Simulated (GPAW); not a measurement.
## Energy-loss spectra of GaP at finite momentum

What would EELS show for GaP at finite q?

Main program and level: GPAW 26.7.0; DFT, PBE, plane-wave PAW (GPAW data sets), scalar-relativistic, RPA, finite momentum transfer.

### 1. The structure

The structure is cubic, space group F-43m (No. 216). The conventional cell has a = 5.451 Å, b = 5.451 Å, c = 5.451 Å, α = 90.00°, β = 90.00°, γ = 90.00°. Nearest to Ga lie 4 P at 2.36 Å. P has 4 Ga at 2.36 Å nearest. Farther neighbours are not listed.

Coordinates:

```cif
data_structure
_symmetry_space_group_name_H-M 'F-43m'
_symmetry_Int_Tables_number 216
_cell_length_a 5.4505
_cell_length_b 5.4505
_cell_length_c 5.4505
_cell_angle_alpha 90.000
_cell_angle_beta 90.000
_cell_angle_gamma 90.000
_cell_volume 161.92
loop_
_atom_site_label
_atom_site_type_symbol
_atom_site_symmetry_multiplicity
_atom_site_Wyckoff_symbol
_atom_site_fract_x
_atom_site_fract_y
_atom_site_fract_z
_atom_site_occupancy
Ga1 Ga 4 a 0.00000 0.00000 0.00000 1
P1 P 4 c 0.25000 0.25000 0.25000 1
```

### 2. Ground state

First the ground state: is it a metal or has it a gap?

This step: DFT, PBE, plane-wave PAW (GPAW data sets), scalar-relativistic, ground state (GPAW 26.7.0).

gs.py reads:

```python
from ase import Atoms
from ase.dft.bandgap import bandgap
from gpaw import GPAW, PW, FermiDirac

atoms = Atoms(['Ga', 'P'],
              cell=[[0.000000000000, 2.725250000000, 2.725250000000],
                    [2.725250000000, 0.000000000000, 2.725250000000],
                    [2.725250000000, 2.725250000000, 0.000000000000]],
              scaled_positions=[[0.000000000000, 0.000000000000, 0.000000000000],
                                [0.750000000000, 0.750000000000, 0.750000000000]],
              pbc=[True, True, True])
atoms.calc = GPAW(mode=PW(500), xc='PBE', kpts={'size': (8, 8, 8), 'gamma': True},
                  occupations=FermiDirac(0.05), maxiter=150, txt='gs.txt')
print('energy (eV)', atoms.get_potential_energy())
print('Fermi level (eV)', atoms.calc.get_fermi_level())
print('valence electrons', atoms.calc.get_number_of_electrons())
print('gap (eV)', bandgap(atoms.calc, output=None)[0])
print('direct gap (eV)', bandgap(atoms.calc, direct=True, output=None)[0])
atoms.calc.write('gs.gpw')
```

Started as:

```
$ OMP_NUM_THREADS=1 python gs.py
```

Numbers of over 12 decimals in the logs are rounded to 6 here.

The log of the run:

```text
__  _  _
 | _ |_)|_||  |
 |__||  | ||/\| - 26.7.0

Versions:
  Python: 3.12.14
  ASE:    3.29.0
  Numpy:  2.5.5
  Scipy:  1.18.1
  Libxc:  7.0.0

Input parameters:
  mode=PW(ecut=500.0),
  kpts=MonkhorstPack(size=(8, 8, 8), gamma=True),
  maxiter=150,
  occupations=Occupations(name='fermi-dirac', width=0.05, fixmagmom=False),
  xc=XC(name='PBE')

Diagonalizing LCAO Hamiltonian
Converting LCAO to pw mode

[...]
|          6 |         8.886 |     0.000 |
|          7 |         8.886 |     0.000 |

Gap: 1.668 eV
Transition (v -> c):
  (s=0, k=0, n=3, [0.00, 0.00, 0.00]) -> (s=0, k=24, n=4, [0.50, 0.50, 0.00])
Direct/indirect transitions are different
Direct gap: 1.895 eV
Transition at: (s=0, k=0, n=3, [0.00, 0.00, 0.00])

--- standard output ---
energy (eV) -9.036681
Fermi level (eV) 5.756805
valence electrons 8.0
gap (eV) 1.668463
direct gap (eV) 1.894929
[key lines of the parts left out:]
Converged in 8 steps
Free energy:      -9.036681
dipole moment: (-10.816166, -10.816166, -10.816166)  # |e|*Ang
```

Run time: 4.3 s. Hardware: 1 thread of Arm Neoverse V1, shared host; peak memory 0.13 GiB.

Numbers from this step:

| Item | Value |
| --- | --- |
| energy | -9.037 eV |
| Fermi energy | 5.757 eV |
| gap on the k-mesh | 1.668 eV |
| direct gap on the mesh | 1.895 eV |
| electrons | 8 |

There is a gap, 1.67 eV on this mesh (points off the mesh can give less).

### 3. Bands for the response

At the fixed density, many empty bands are solved on the mesh of the response, since the spectrum sums over them.

This step: DFT, PBE, plane-wave PAW (GPAW data sets), scalar-relativistic, bands at fixed density (GPAW 26.7.0).

nscf.py reads:

```python
from ase.dft.bandgap import bandgap
from gpaw import GPAW, FermiDirac

calc = GPAW('gs.gpw').fixed_density(kpts={'size': (15, 15, 15), 'gamma': True}, nbands=46, convergence={'bands': 40},
                                    occupations=FermiDirac(0.001), txt='nscf.txt')
print('gap (eV)', bandgap(calc, output=None)[0])
print('direct gap (eV)', bandgap(calc, direct=True, output=None)[0])
print('top band over the Fermi level (eV)', min(calc.get_eigenvalues(kpt=k)[39] for k in range(len(calc.get_ibz_k_points()))) - calc.get_fermi_level())
calc.write('full.gpw', mode='all')
```

Started as:

```
$ OMP_NUM_THREADS=1 python nscf.py
```

The log of the run:

```text
Diagonalizing LCAO Hamiltonian
Converting LCAO to pw mode
convergence criteria:
- Maximum integral of absolute [eigenst]ate change: 4e-08 eV^2 / valence electron
maximum number of iterations: 150

SCF iterations
|iter     |      energy | eigst |  dens |
|iter:   1||             | +4.11 |       |
|iter:   2||             | +2.74 |       |
|iter:   3||             | +1.71 |       |
[...]
|iter:  13||             | -6.52 |       |
|iter:  14||             | -6.97 |       |
|iter:  15||             | -7.43c|       |
SCF steps: 15
  __  _  _
 | _ |_)|_||  |
 |__||  | ||/\| - 26.7.0

Versions:
  Python: 3.12.14
  ASE:    3.29.0
  Numpy:  2.5.5
  Scipy:  1.18.1
  Libxc:  7.0.0

Input parameters:
  mode=PW(ecut=500.0),
  convergence={'bands': 40},
  gpts=array([20, 20, 20]),
  kpts=MonkhorstPack(size=(15, 15, 15), gamma=True),
  maxiter=150,
  nbands=46,
  occupations=Occupations(name='fermi-dirac', width=0.001, fixmagmom=False),
  parallel={},
  xc=XC(name='PBE')

--- standard output ---
gap (eV) 1.629877
direct gap (eV) 1.894929
top band over the Fermi level (eV) 41.563524
```

Elapsed: 1.8 min, on 1 thread; peak memory 0.25 GiB.

Read-outs, printed or worked out from the files:

| Property | Result |
| --- | --- |
| gap on the k-mesh | 1.630 eV |

### 4. Loss at finite momentum

The inverse dielectric function at finite momentum is what electrons and inelastic X-rays measure.

This step: DFT, PBE, plane-wave PAW (GPAW data sets), scalar-relativistic, RPA, finite momentum transfer (GPAW 26.7.0).

eels.py reads:

```python
import numpy as np
from gpaw.response.df import DielectricFunction

df = DielectricFunction('full.gpw', frequencies={'type': 'nonlinear', 'domega0': 0.03, 'omega2': 8},
                        ecut=60,
                        eta=0.2,
                        nbands=40,
                        txt='df.txt')
for i, q_c in enumerate([[0.0666666667, 0.0000000000, 0.0000000000], [0.1333333333, 0.0000000000, 0.0000000000], [0.2000000000, 0.0000000000, 0.0000000000], [0.2666666667, 0.0000000000, 0.0000000000], [0.3333333333, 0.0000000000, 0.0000000000], [0.4000000000, 0.0000000000, 0.0000000000]]):
    df.get_eels_spectrum(xc='RPA', q_c=np.array(q_c), filename=f'eels_{i}.csv')
```

Started as:

```
$ OMP_NUM_THREADS=1 python eels.py
```

The log of the run:

```text
Using integrator: PointIntegrator
NonLinearFrequencyDescriptor(from 0.000 to 58.017 eV, 484 points)
Nonperiodic BCs:  [False False False]
Using integrator: PointIntegrator
NonLinearFrequencyDescriptor(from 0.000 to 58.017 eV, 484 points)
Nonperiodic BCs:  [False False False]

Calculating chi0 body with:
    Ground state adapter containing:
    Number of spins: 1
    Number of kpoints: 3375
    Number of irreducible kpoints: 120
    Number of completely occupied states: 4
    Number of partially occupied states: 4

    Linear response parametrization:
    q_c: [0.0666666667, 0.0, 0.0]
    Number of frequency points: 484
    Planewave cutoff: 60.0
    Number of bands: 40
    Number of planewaves: 55
    Broadening (eta): 0.2

Integrating chi0 body.

Symmetries of q_c:
    Direct symmetries (Uq -> q): 6
    Indirect symmetries (TUq -> q): 0
In total 6 allowed symmetries.

680 groups of equivalent kpoints. 79.851852% reduction.

Integral kind: spectral function
```

The job ended after 1.8 min (1 thread; peak memory 0.27 GiB).

Numbers from this step:

- centre of weight of the strongest loss peak in the window: 17.45 eV

The momentum lies along (-0.58, 0.58, 0.58). The loss function −Im 1/ε(q,E) by energy loss; read off at these points:

```
energy loss (eV)  q = 0.13 Å⁻¹  q = 0.27 Å⁻¹  q = 0.40 Å⁻¹  q = 0.53 Å⁻¹  q = 0.67 Å⁻¹  q = 0.80 Å⁻¹
            0.00             0             0             0             0             0             0
            2.50        0.0118       0.00731       0.00605       0.00580       0.00555       0.00505
            5.00        0.0678        0.0581        0.0553        0.0479        0.0442        0.0391
            7.50         0.144         0.132         0.135         0.123         0.116         0.102
           10.00         0.292         0.285         0.288         0.251         0.239         0.211
           12.50         0.595         0.561         0.547         0.509         0.473         0.396
           15.00          1.76          1.63          1.42          1.16         0.930         0.784
           17.50          3.22          3.09          2.91          2.53          1.98          1.49
           17.94          3.09          3.31          3.28          2.93          2.38          1.73
           18.39          3.11          3.22          3.38          3.25          2.71          2.06
           20.00          1.58          1.72          1.92          2.22          2.56          2.48
           22.50         0.482         0.532         0.599         0.728         0.972          1.41
           25.00         0.222         0.245         0.272         0.299         0.342         0.413
           27.50         0.172         0.151         0.134         0.126         0.130         0.148
           30.00        0.0619        0.0623        0.0669        0.0727        0.0833         0.101
           32.50        0.0421        0.0470        0.0522        0.0591        0.0664        0.0745
           35.00        0.0345        0.0381        0.0432        0.0509        0.0592        0.0675
```

The loss function −Im 1/ε(q,E) (q = 0.13 Å⁻¹) has its highest peak at 17.4 eV.

### 5. Loss with ALDA

The adiabatic LDA kernel adds short-range exchange and correlation to the response; in crystals it binds no excitons.

This step: DFT, PBE, plane-wave PAW (GPAW data sets), scalar-relativistic, linear-response TDDFT with the ALDA kernel, finite momentum transfer (GPAW 26.7.0).

eels.py, as its differences from that of step 4:

```diff
@@ -9,2 +9,2 @@
 for i, q_c in enumerate([[0.0666666667, 0.0000000000, 0.0000000000], [0.1333333333, 0.0000000000, 0.0000000000], [0.2000000000, 0.0000000000, 0.0000000000], [0.2666666667, 0.0000000000, 0.0000000000], [0.3333333333, 0.0000000000, 0.0000000000], [0.4000000000, 0.0000000000, 0.0000000000]]):
-    df.get_eels_spectrum(xc='RPA', q_c=np.array(q_c), filename=f'eels_{i}.csv')
+    df.get_eels_spectrum(xc='ALDA', q_c=np.array(q_c), filename=f'eels_{i}.csv')
```

Started as:

```
$ OMP_NUM_THREADS=1 python eels.py
```

The log of the run:

```text
Using integrator: PointIntegrator
NonLinearFrequencyDescriptor(from 0.000 to 58.017 eV, 484 points)
Nonperiodic BCs:  [False False False]
Using integrator: PointIntegrator
NonLinearFrequencyDescriptor(from 0.000 to 58.017 eV, 484 points)
Nonperiodic BCs:  [False False False]

Calculating chi0 body with:
    Ground state adapter containing:
    Number of spins: 1
    Number of kpoints: 3375
    Number of irreducible kpoints: 120
    Number of completely occupied states: 4
    Number of partially occupied states: 4

    Linear response parametrization:
    q_c: [0.0666666667, 0.0, 0.0]
    Number of frequency points: 484
    Planewave cutoff: 60.0
    Number of bands: 40
    Number of planewaves: 55
    Broadening (eta): 0.2

Integrating chi0 body.

Symmetries of q_c:
    Direct symmetries (Uq -> q): 6
    Indirect symmetries (TUq -> q): 0
In total 6 allowed symmetries.

680 groups of equivalent kpoints. 79.851852% reduction.

Integral kind: spectral function
```

Run time: 1.9 min. Hardware: 1 thread; peak memory 0.49 GiB.

Read-outs, printed or worked out from the files:

```
centre of weight of the strongest loss peak in the window : 17.55 eV
```

The momentum lies along (-0.58, 0.58, 0.58). The loss function −Im 1/ε(q,E) by energy loss; read off at these points:

```
energy loss (eV)  q = 0.13 Å⁻¹  q = 0.27 Å⁻¹  q = 0.40 Å⁻¹  q = 0.53 Å⁻¹  q = 0.67 Å⁻¹  q = 0.80 Å⁻¹
             0.0             0             0             0             0             0             0
             2.0       0.00554       0.00456       0.00410       0.00384       0.00364       0.00345
             4.0        0.0414        0.0415        0.0359        0.0297        0.0231        0.0216
             6.0        0.0851        0.0950        0.0897        0.0809        0.0711        0.0702
             8.0         0.167         0.173         0.175         0.155         0.148         0.142
            10.0         0.276         0.275         0.283         0.260         0.256         0.232
            12.0         0.468         0.464         0.443         0.422         0.405         0.397
            14.0          1.09          1.01         0.897         0.814         0.765         0.707
            16.0          2.85          2.53          2.12          1.65          1.31          1.08
            17.4          3.77          3.51          3.20          2.73          2.11          1.62
            18.0          3.71          3.89          3.85          3.46          2.80          2.06
            18.3          3.70          3.80          3.92          3.73          3.05          2.34
            20.0          1.48          1.63          1.89          2.26          2.72          2.78
            22.0         0.508         0.565         0.655         0.805          1.05          1.44
            24.0         0.244         0.276         0.314         0.360         0.419         0.529
            26.0         0.160         0.159         0.158         0.165         0.186         0.221
            28.0         0.107        0.0990        0.0926        0.0920        0.0980         0.114
            30.0        0.0474        0.0501        0.0566        0.0634        0.0739        0.0896
            32.0        0.0377        0.0438        0.0487        0.0554        0.0629        0.0708
            34.0        0.0336        0.0386        0.0438        0.0493        0.0558        0.0642
            36.0        0.0317        0.0348        0.0379        0.0402        0.0451        0.0505
```

The centre of weight of the strongest loss peak goes from 17.4 to 17.6 eV, at about the same cost with the bands' step included (this step alone took 1.9 min, against 1.8 min).

### 6. Summary of results

- centre of weight of the strongest loss peak in the window (loss at finite momentum, q = 0.13 per Å): 17.4 eV
- centre of weight of the strongest loss peak in the window (loss with ALDA, q = 0.13 per Å): 17.6 eV

In words: The centre of weight of the loss peak changes by under 1 % in “loss with ALDA”. At q = 0.13 Å⁻¹ the loss function has distinct maxima near 17.4 eV and 18.7 eV. Loss at finite momentum: the centre of weight of the main loss peak, taken over the points above half height, moves from 17.4 eV at q = 0.13 Å⁻¹ to 19.9 eV at 0.80 Å⁻¹. Loss with ALDA: the centre of weight of the main loss peak, taken over the points above half height, moves from 17.6 eV at q = 0.13 Å⁻¹ to 19.6 eV at 0.80 Å⁻¹. Heights and fine structure depend on the k-mesh and the broadening typed. The window ends at 36 eV, and stronger loss can lie above it. Excitons are missing, and the PBE gap shifts the onset of loss.

[Machine, clock and banner lines and Python warnings are left out of the logs.]

[Logs are printed without paths, hosts, clocks, repeated set-up lines and the standing remarks that a program may print on its own settings, such as how far it seeks lower states.]

[Hosts, paths, dates, database ids (printed as entryN), source tags and the programs' standing remarks are cut or masked in the printed files.]
